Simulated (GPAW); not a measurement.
Computed C K edges (GPAW, LDA, excited-electron core hole (neutral cell), supercells with 5.6 to 7.3 Å between holes, Gaussian full width 0.9 eV up to 4 eV, rising linearly to 3.5 eV at 25 eV, without spin-orbit coupling) of these absorbers are given in random order:
A. Sc3OsC4 (Immm): 1 C at 1.45 Å, 1 Os at 2.20 Å and 5 Sc at 2.34 to 2.41 Å (7-fold, site symmetry m)
B. Ti3InC (Pm-3m): 6 Ti at 2.12 Å (octahedral, site symmetry m-3m)
C. TaC (Fm-3m): 6 Ta at 2.22 Å (octahedral, site symmetry m-3m)

Energy from 278.8 eV of photon energy (total-energy differences, less 6.7 eV, the free-atom term for the hole's spin); mean of 1 over the first 20 eV. In the free atom LDA prices this hole about 3 eV below PBE, which is itself good to a few eV.

```tsv
E (eV)	spectrum 1	spectrum 2	spectrum 3
-2.00	0.00	0.00	0.00
-1.25	0.00	0.00	0.00
-0.50	0.00	0.00	0.07
0.25	0.10	0.13	0.97
1.00	0.52	0.77	0.81
1.75	0.63	1.21	0.42
2.50	0.77	1.39	2.47
3.25	1.07	1.69	2.46
4.00	1.38	1.58	1.75
4.75	1.61	0.90	1.09
5.50	2.01	0.73	1.00
6.25	1.78	0.79	0.99
7.00	1.05	1.09	1.27
7.75	0.83	1.42	1.41
8.50	0.82	1.55	1.17
9.25	0.87	1.79	0.90
10.00	1.05	1.84	0.62
10.75	1.40	1.56	0.66
11.50	1.63	1.44	0.92
12.25	1.54	1.52	1.16
13.00	1.21	1.29	1.23
13.75	0.88	0.87	1.07
14.50	0.73	0.59	0.82
15.25	0.72	0.45	0.61
16.00	0.72	0.42	0.47
16.75	0.70	0.44	0.43
17.50	0.67	0.40	0.46
18.25	0.62	0.31	0.51
19.00	0.56	0.22	0.57
19.75	0.51	0.20	0.59
20.50	0.50	0.24	0.59
21.25	0.53	0.29	0.57
22.00	0.56	0.32	0.59
22.75	0.61	0.32	0.66
23.50	0.64	0.34	0.75
24.25	0.66	0.39	0.80
25.00	0.67	0.48	0.80
25.75	0.67	0.56	0.75
26.50	0.68	0.63	0.69
27.25	0.70	0.73	0.66
28.00	0.72	0.88	0.66
28.75	0.73	1.07	0.69
29.50	0.72	1.22	0.71
30.25	0.70	1.26	0.71
31.00	0.68	1.15	0.67
31.75	0.67	0.95	0.63
```

The database entry behind the starting cell differs from later determinations by our own check (0.1 to 0.3 % short, probably kX units), so it need not match the best structure at ambient conditions.

**Question.** Which spectrum belongs to which crystal?

Spectrum 1 is A (rising edge 280.1 eV, maxima 5.0 eV (2.07) and 10.9 eV (1.64) above its zero). Spectrum 2 is C (rising edge 279.7 eV, maxima 2.9 eV (1.75) and 9.1 eV (1.87) above its zero). Spectrum 3 is B (rising edge 278.9 eV, maxima 0.5 eV (1.16), 2.8 eV (3.04) and 7.5 eV (1.43) above its zero). After the best relative shift (up to 4 eV allowed) the most alike pair, TaC (Fm-3m) and Sc3OsC4 (Immm), differs by 33 % r.m.s., the least alike, TaC (Fm-3m) and Ti3InC (Pm-3m), by 47 %. Between 0 and 20 eV on the axis shown, these two part most near 2.8 eV, where Ti3InC (Pm-3m) is higher by 1.5. The rising edges span 1.2 eV, lowest for Ti3InC (Pm-3m).

 Lifetime broadening is put in by hand, and intensities beyond about 20 eV depend on it. Meshes are coarse enough for small ripples in Sc3OsC4 (Immm). Some cells keep the holes under 6.5 Å apart, so shapes are probably not fully converged. The structures are entries of the Crystallography Open Database and the Materials Project (computed), used as given.

Measured cost of this study's runs, whether or not they are used above (GPAW, LDA), on shared hosts:

| run | formula | atoms | k-mesh | cutoff | spectrum's k-mesh | empty bands | core hole | hardware | wall time |
| --- | --- | --- | --- | --- | --- | --- | --- | --- | --- |
| SCF | TaC | 2 | 10×10×10 | 500 eV | – | – | – | 4 MPI ranks of Arm Neoverse V1 | 5.8 s |
| SCF | TaC | 26 | 4×4×4 | 500 eV | – | – | – | 4 MPI ranks of Arm Neoverse V1 | 14 min |
| core-level spectrum | TaC | 26 | 4×4×4 | 500 eV | 5×5×5 | 237 | XCH | 4 MPI ranks of Arm Neoverse V1 | 39 min |
| SCF | Ti3InC | 5 | 6×6×6 | 430 eV | – | – | – | 4 MPI ranks of Arm Neoverse V1 | 13 s |
| SCF | Ti3InC | 20 | 4×4×4 | 430 eV | – | – | – | 4 MPI ranks of Arm Neoverse V1 | 4.3 min |
| core-level spectrum | Ti3InC | 20 | 4×4×4 | 430 eV | 5×5×5 | 243 | XCH | 4 MPI ranks of Arm Neoverse V1 | 14 min |
| SCF | Sc3OsC4 | 8 | 8×8×8 | 430 eV | – | – | – | 4 MPI ranks of Intel Xeon Platinum 8488C (Sapphire Rapids) | 3 min |
| SCF | Sc3OsC4 | 16 | 4×3×4 | 430 eV | – | – | – | 4 MPI ranks of Intel Xeon Platinum 8488C (Sapphire Rapids) | 82 s |
| core-level spectrum | Sc3OsC4 | 16 | 4×3×4 | 430 eV | 4×4×4 | 152 | XCH | 4 MPI ranks of Intel Xeon Platinum 8488C (Sapphire Rapids) | 4.4 min |
| SCF | Sc3OsC4 | 16 | 3×3×3 | 430 eV | – | – | – | 4 MPI ranks of Intel Xeon Platinum 8488C (Sapphire Rapids) | 52 s |

[Logs are printed without paths, hosts, clocks, repeated set-up lines and the standing remarks that a program may print on its own settings, such as how far it seeks lower states.]

[Hosts, paths, dates, database ids (printed as entryN), source tags and the programs' standing remarks are cut or masked in the printed files.]
